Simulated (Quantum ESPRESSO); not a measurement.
# Calculated records

Some values are withheld and marked by numbers in brackets.

```json
{"subject": "ZnS (F-43m): phonons by linear response", "lattice_ang": [[-2.6487, 0.0, 2.6487], [0.0, 2.6487, 2.6487], [-2.6487, 2.6487, 0.0]], "atoms": [["Zn", 0.25, 0.25, 0.25], ["S", 0.0, 0.0, 0.0]], "method": "DFT LDA, scalar-relativistic, plane waves, PseudoDojo norm-conserving pseudopotentials", "program": "Quantum ESPRESSO 7.5", "settings_of_one_run": "cutoff 92 Ry, 10×10×10 k-mesh, fixed occupations, response threshold 1.00e-18, field response on, 2×2×2 q-mesh", "notes": "The database entry behind the starting cell differs from later determinations by our own check (about 0.1 % short). These are harmonic frequencies at zero temperature: anharmonic shifts and linewidths and thermal expansion are left out. The q mesh stands for a supercell only 7.5 Å across, so branches between the solved wavevectors are rough.", "results": {"space_group_after_relaxation": "F-43m", "volume_per_atom": "18.6 Å³", "gap_on_the_k_mesh": "2.12 eV", "highest_optical_zone_centre_mode_no_lo_to_term": "291.2 cm⁻¹", "highest_mode_moved_by_the_lo_to_term": "[1]", "mean_high_frequency_dielectric_constant": "6.25", "largest_born_charge_in_size_third_of_the_trace": "1.91 e", "mean_static_dielectric_constant": "8.90", "q_mesh": "2×2×2", "lowest_mode_on_the_q_mesh_acoustic_ones_at_the_zone_centre_apart": "68.9 cm⁻¹", "zero_point_energy_per_atom": "40.8 meV", "heat_capacity_at_300_k": "22.4 J/(mol atoms K)", "vibrational_entropy_at_300_k": "29.1 J/(mol atoms K)", "imaginary_modes_on_the_q_mesh": "none"}}
```

Fill in the bracketed values.

[1] highest mode moved by the LO-TO term (ZnS): 347.4 cm⁻¹. ZnS (F-43m) is dynamically stable on the 2×2×2 mesh; its spectrum reaches 347 cm⁻¹.

Measured cost of this study's runs, whether or not they are used above (LDA, ZnS, 2 atoms), on shared hosts:

| program | run | k-mesh | cutoff | q-mesh | hardware | runs | wall time |
| --- | --- | --- | --- | --- | --- | --- | --- |
| Quantum ESPRESSO's pw.x | SCF | 6×6×6 | 92 Ry | – | 4 MPI ranks of Intel Xeon Platinum 8375C at 2.90GHz (Ice Lake) | 1 | 4.6 s |
| Quantum ESPRESSO's pw.x | cell relaxation | 10×10×10 | 110 Ry | – | 4 MPI ranks of Intel Xeon Platinum 8375C at 2.90GHz (Ice Lake) | 1 | 72 s |
| Quantum ESPRESSO's pw.x | SCF | 10×10×10 | 92 Ry | – | 4 MPI ranks of Intel Xeon Platinum 8375C at 2.90GHz (Ice Lake) | 3 | 12 to 18 s each |
| Quantum ESPRESSO's ph.x | phonons by linear response | 10×10×10 | 92 Ry | 2×2×2 | 4 MPI ranks of Intel Xeon Platinum 8375C at 2.90GHz (Ice Lake) | 1 | 28 min |
| Quantum ESPRESSO's q2r.x | real-space force constants | 10×10×10 | 92 Ry | 2×2×2 | 1 thread of Intel Xeon Platinum 8375C at 2.90GHz (Ice Lake) | 1 | 0.64 s |
| Quantum ESPRESSO's matdyn.x | phonon dispersion | 10×10×10 | 92 Ry | 2×2×2 | 1 thread of Intel Xeon Platinum 8375C at 2.90GHz (Ice Lake) | 2 | 0.61 to 0.63 s each |
| Quantum ESPRESSO's matdyn.x | phonon density of states | 10×10×10 | 92 Ry | 2×2×2 | 1 thread of Intel Xeon Platinum 8375C at 2.90GHz (Ice Lake) | 1 | 3.4 s |
| Quantum ESPRESSO's dynmat.x | zone-centre modes, IR and Raman | 10×10×10 | 92 Ry | – | 1 thread of Intel Xeon Platinum 8375C at 2.90GHz (Ice Lake) | 3 | 0.6 to 0.62 s each |
| Quantum ESPRESSO's dynmat.x | zone-centre modes, IR and Raman (altered settings) | 10×10×10 | 92 Ry | – | 1 thread of Intel Xeon Platinum 8375C at 2.90GHz (Ice Lake) | 1 | 0.59 s |
| Quantum ESPRESSO's ph.x | phonons by linear response | 10×10×10 | 92 Ry | – | 4 MPI ranks of Intel Xeon Platinum 8375C at 2.90GHz (Ice Lake) | 2 | 7.4 to 7.5 min each |

Each time is that of one step. Some steps read the files of earlier runs, which need not all be listed here.

[Host names and launcher messages were left out of these logs when they were recorded.]

[Logs are printed without paths, hosts, clocks, repeated set-up lines and the standing remarks that a program may print on its own settings, such as how far it seeks lower states.]

[Hosts, paths, dates, database ids (printed as entryN), source tags and the programs' standing remarks are cut or masked in the printed files.]
